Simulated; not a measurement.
**Band gap of CaHBr (layers cut from the bulk crystal) from density functionals to GW**

Which level of theory is worth its cost for the gap of CaHBr (layers cut from the bulk crystal)?

Calculated with an electronic-structure code; density functionals, hybrids and G0W0, plane waves, PAW.

Report form: the programs' logs are mostly left out.

In doubt: masses and optical values from hybrid runs of this build are listed as unsure (step 8), which bears on the screening that GW takes from such a start.

**1. Starting point**

The cell holds 6 atoms: 2 Br, 2 Ca and 2 H. Cell: a = 3.730 Å, b = 3.730 Å, c = 33.700 Å, α = 90.0°, β = 90.0°, γ = 90.0°. It derives from CaHBr. Vacuum lies along c.

The structure was relaxed with PBEsol-D3(BJ). At the settings of the band run the largest force is still 0.06 eV/Å. The runs that relaxed it are not among those shown. The default PAW set here is soft_2. Its files were made with PBE. The Coulomb interaction is cut off across the vacuum.

**2. PBEsol on the 6×6×1 mesh**

Levels along a band path, at the cheap level, show where the edges lie and whether the meshes to come will hold them.

This step: DFT, PBEsol, plane waves, PAW.

Contents of input.yaml:

```yaml
crystal:
  lattice:
    - [3.7301671325, 0.0, 0.0]
    - [0.0, 3.7301671325, 0.0]
    - [0.0, 0.0, 33.7]
  atoms:
    - { symbol: Br, position: [0.0, 0.5, 0.4221900662] }
    - { symbol: Ca, position: [0.5, 0.0, 0.4620996269] }
    - { symbol: H, position: [0.5, 0.5, 0.5] }
    - { symbol: H, position: [0.0, 0.0, 0.5] }
    - { symbol: Ca, position: [0.0, 0.5, 0.5379003731] }
    - { symbol: Br, position: [0.5, 0.0, 0.5778099338] }
  periodic: [true, true, false]
kpoints:
  mp_grid: { grid: [6, 6, 1] }
  band_path:
    path: [[0, 0, 0], [0.5, 0, 0], [0.5, 0.5, 0], [0, 0.5, 0], [0, 0, 0]]
    npoints: 10
hamiltonian:
  xc: pbesol
scf:
  occupations: { method: fermi_dirac, width: 0.02 }
  n_extra_bands: 6
output:
  eigenvalues: true
  forces: true
  stress: true
  write_density: true
  write_potential: true
  elf: true
  volumetric_format: npy
```

The run is started by

```bash
$ dft run input.yaml --threads 8 --pin off --max-ram 17510MiB --backend cpu --events-out ev --progress --plain --runs-dir out
```

It took 2.8 s on 8 threads of Arm Neoverse V2, shared host; peak memory 0.99 GiB.

This step gave:

```
filled bands                    : 18
gap                             : 4.062 eV
valence top at                  : k = (0.100, 0.000, 0.000)
conduction bottom at            : Γ
least direct gap                : 4.076 eV
cell height                     : 33.70 Å
thickness between outer atoms   : 5.244 Å
ionisation potential (top face) : 6.759 eV
electron affinity (top face)    : 2.697 eV
```

The gap is indirect, with the least direct gap 0.014 eV higher.

**3. PBEsol+SOC on the 6×6×1 mesh**

The many-body steps leave out spin-orbit coupling, so its effect is taken from a two-component run, with twice the bands.

This step: DFT, PBEsol with spin-orbit coupling, plane waves, PAW.

input.yaml, as its differences from that of step 2:

```diff
@@ -21,4 +21,7 @@
 scf:
-  occupations: { method: fermi_dirac, width: 0.02 }
-  n_extra_bands: 6
+  occupations: { method: fixed }
+  n_extra_bands: 12
+magnetization:
+  noncollinear: true
+  spin_orbit: true
 output:
```

Wall time 27 s (8 threads); peak memory 2.6 GiB; 3.4 min of CPU time.

Numbers from this step:

- filled bands: 36
- gap: 4.058 eV
- valence top at: k = (0.100, 0.000, 0.000)
- conduction bottom at: Γ
- least direct gap: 4.076 eV
- cell height: 33.70 Å
- thickness between outer atoms: 5.244 Å
- ionisation potential (top face): 6.754 eV
- electron affinity (top face): 2.695 eV

The gap is that of PBEsol.

**4. r2SCAN on the 6×6×1 mesh**

r2SCAN sits between gradient functionals and hybrids in what it does to gaps, at little more than semilocal cost.

This step: DFT, r2SCAN, plane waves, PAW.

input.yaml, the sections that differ from step 3:

```yaml
kpoints:
  mp_grid: { grid: [6, 6, 1] }
  band_path:
    path:
      - [0.0, 0.0, 0.0]
      - [0.5, 0.0, 0.0]
      - [0.5, 0.5, 0.0]
      - [0.0, 0.5, 0.0]
      - [0.1, 0.0, 0.0]
    npoints: 1
hamiltonian:
  xc: r2scan
scf:
  occupations: { method: fixed }
  n_extra_bands: 6
# crystal, output: as in step 3
# magnetization: removed
```

Run time: 4.3 s. Hardware: 8 threads; peak memory 1.8 GiB; 30 s of CPU time.

This step gave:

```yaml
gap: 4.736 eV
valence_top_at: k = (0.100, 0.000, 0.000)
conduction_bottom_at: Γ
least_direct_gap: 4.738 eV
ionisation_potential_top_face: 7.127 eV
electron_affinity_top_face: 2.391 eV
```

The gap stands +0.67 eV against PBEsol.

**5. HSE06 on the 4×4×1 mesh**

HSE06 mixes in a quarter of exact exchange at short range. Exchange couples all pairs of k points, which makes a full band path dear, so levels are read on the mesh and at chosen points.

This step: DFT, HSE06, plane waves, PAW.

input.yaml, as its differences from that of step 4:

```diff
@@ -14,3 +14,3 @@
 kpoints:
-  mp_grid: { grid: [6, 6, 1] }
+  mp_grid: { grid: [4, 4, 1] }
   band_path:
@@ -24,3 +24,3 @@
 hamiltonian:
-  xc: r2scan
+  xc: hse06
 scf:
@@ -28,9 +28,4 @@
   n_extra_bands: 6
+  convergence: { dr2_threshold: 1.0e-10 }
 output:
   eigenvalues: true
-  forces: true
-  stress: true
-  write_density: true
-  write_potential: true
-  elf: true
-  volumetric_format: npy
```

Elapsed: 35 s, on 8 threads; peak memory 5.3 GiB.

Numbers from this step:

- gap: 5.448 eV
- valence top at: Γ
- conduction bottom at: Γ
- least direct gap: 5.448 eV
- ionisation potential (top face): 7.527 eV
- electron affinity (top face): 2.079 eV

The gap stands +1.39 eV against PBEsol.

**6. PBE0 on the 4×4×1 mesh**

PBE0 keeps its quarter of exact exchange at all distances, which suits crystals with ε∞ near 4 best.

This step: DFT, PBE0, plane waves, PAW.

input.yaml, as its differences from that of step 5:

```diff
@@ -24,3 +24,3 @@
 hamiltonian:
-  xc: hse06
+  xc: pbe0
 scf:
@@ -28,3 +28,2 @@
   n_extra_bands: 6
-  convergence: { dr2_threshold: 1.0e-10 }
 output:
```

Wall time 36 s (8 threads); peak memory 5.3 GiB.

This step gave:

```yaml
gap: 6.192 eV
valence_top_at: Γ
conduction_bottom_at: Γ
least_direct_gap: 6.192 eV
ionisation_potential_top_face: 7.913 eV
electron_affinity_top_face: 1.721 eV
```

The gap stands +2.13 eV against PBEsol.

**7. G0W0@PBEsol, 4×4×1 mesh, 557 empty bands, screening to 65 eV**

G0W0 replaces the xc potential by the self-energy, built once from these orbitals. Only a window of levels is corrected, while the sums run over the empty bands that the input names.

This step: G0W0 on PBEsol, plane waves, PAW.

input.yaml, as its differences from that of step 6:

```diff
@@ -15,16 +15,12 @@
   mp_grid: { grid: [4, 4, 1] }
-  band_path:
-    path:
-      - [0.0, 0.0, 0.0]
-      - [0.5, 0.0, 0.0]
-      - [0.5, 0.5, 0.0]
-      - [0.0, 0.5, 0.0]
-      - [0.1, 0.0, 0.0]
-    npoints: 1
 hamiltonian:
-  xc: pbe0
+  xc: pbesol
 scf:
   occupations: { method: fixed }
-  n_extra_bands: 6
-output:
-  eigenvalues: true
+  convergence: { dr2_threshold: 1.0e-10 }
+gw:
+  n_empty_bands: 557
+  ecut_chi: 65.0
+  qp_bands: [v2, c2]
+  qp_kpoints: band_edges
+  screening: { model: contour_deformation }
```

Run time: 70 s. Hardware: 8 threads; peak memory 5.9 GiB; 8.9 min of CPU time.

This step gave:

```yaml
bands_summed: 575
plane_waves_in_the_screening_matrix: 609
g0w0_gap_on_the_mesh: 6.991 eV
k_of_the_valence_top: 0, 0, 0
k_of_the_conduction_bottom: 0, 0, 0
starting_gap_on_the_mesh: 4.077 eV
least_direct_g0w0_gap_on_the_computed_points: 6.991 eV
```

The gap on the mesh goes from 4.08 eV to 6.99 eV, a correction of +2.91 eV. Between the two edge states, bare exchange in place of the xc potential would open the gap by 8.52 eV, and correlation takes back 5.61 eV.

**8. G0W0@HSE06, 4×4×1 mesh, 259 empty bands, screening to 39 eV**

The same correction from a different start measures what one shot leaves open. Bands and cutoff are not those of the step before, so part of the change comes from them.

This step: G0W0 on HSE06, plane waves, PAW.

input.yaml, as its differences from that of step 7:

```diff
@@ -16,9 +16,8 @@
 hamiltonian:
-  xc: pbesol
+  xc: hse06
 scf:
   occupations: { method: fixed }
-  convergence: { dr2_threshold: 1.0e-10 }
 gw:
-  n_empty_bands: 557
-  ecut_chi: 65.0
+  n_empty_bands: 259
+  ecut_chi: 39.0
   qp_bands: [v2, c2]
```

Wall time 2.1 min (8 threads); peak memory 5.3 GiB; 16 min of CPU time.

Numbers from this step:

- bands summed: 277
- plane waves in the screening matrix: 243
- G0W0 gap on the mesh: 7.635 eV
- k of the valence top: 0, 0, 0
- k of the conduction bottom: 0, 0, 0
- starting gap on the mesh: 5.448 eV
- least direct G0W0 gap on the computed points: 7.635 eV

Against the run with 4×4×1 mesh, 557 empty bands, screening to 65 eV on PBEsol, the gap moves by +0.64 eV, while the start moved by +1.37 eV.

**9. All levels together**

Times are wall times on 8 threads of Arm Neoverse V2, shared host, good to a factor of about two. G0W0 rows are gaps on the mesh, lowered by the amount that the mesh misses the start's edges, a rough step that assumes the same correction there, and left as they are where G0W0 moved an edge. Each GW time includes its own self-consistent start, and the row with a band path holds that path's cost.

```
      level   mesh  empty bands, cutoff  gap (eV)  least direct gap (eV)     time
     PBEsol  6×6×1                    -      4.06                   4.08    2.8 s
 PBEsol+SOC  6×6×1                    -      4.06                   4.08     27 s
     r2SCAN  6×6×1                    -      4.74                   4.74    4.3 s
      HSE06  4×4×1                    -      5.45                   5.45     35 s
       PBE0  4×4×1                    -      6.19                   6.19     36 s
G0W0@PBEsol  4×4×1           557, 65 eV      6.98                      -     70 s
 G0W0@HSE06  4×4×1           259, 39 eV      7.63                      -  2.1 min
```

**10. What came out**

```json
{"PBEsol": "4.06 eV", "PBEsol+SOC": "4.06 eV", "r2SCAN": "4.74 eV", "HSE06": "5.45 eV", "PBE0": "6.19 eV", "G0W0@PBEsol": "6.98 eV (575 bands)", "G0W0@HSE06": "7.63 eV (277 bands)", "how G0W0 is read": "gap on the mesh, lowered by the amount that the mesh misses the start's edges, a rough step that assumes the same correction there", "known limits": "not at the basis limit; coarse mesh for a sheet; no spin-orbit coupling"}
```

**Reading.** No functional comes within 0.25 eV of G0W0@PBEsol. Of the functionals, PBE0 lies nearest G0W0@PBEsol (−0.78 eV). The G0W0 values span 0.66 eV over their starting points, which themselves span 1.39 eV; the highest and lowest are at different counts of bands, so the spread is not like for like. PBE0 lies 0.74 eV above HSE06, from the long-range exchange that HSE06 screens away. Spin-orbit coupling changes the PBEsol gap by −0.003 eV; only rows marked SOC hold it. The G0W0 rows differ in bands and cutoff, so their differences hold a basis part of either sign. Bands and cutoff are finite, so the gap is not at the basis limit. The miss can reach some tenths of an eV and take either sign; the mesh is an error of its own. Mesh or cutoff lie under what a gap needs, so these runs test behaviour and cost; their gaps are not to be quoted. The mesh in the plane is coarse for a sheet; gap and any exciton binding can still move on denser ones.

[Paths, hosts, dates, memory and timing lines, banners, echoed tables and standing remarks are left out of the program output.]

[Logs are printed without paths, hosts, clocks, repeated set-up lines and the standing remarks that a program may print on its own settings, such as how far it seeks lower states.]

[Runs of the session that timed out or met a known fault of the program may be left out.]

[Cells called generated may have been cut or substituted from an entry of the Crystallography Open Database or the Materials Project.]

[Hosts, paths, dates, database ids (printed as entryN), source tags and the programs' standing remarks are cut or masked in the printed files.]
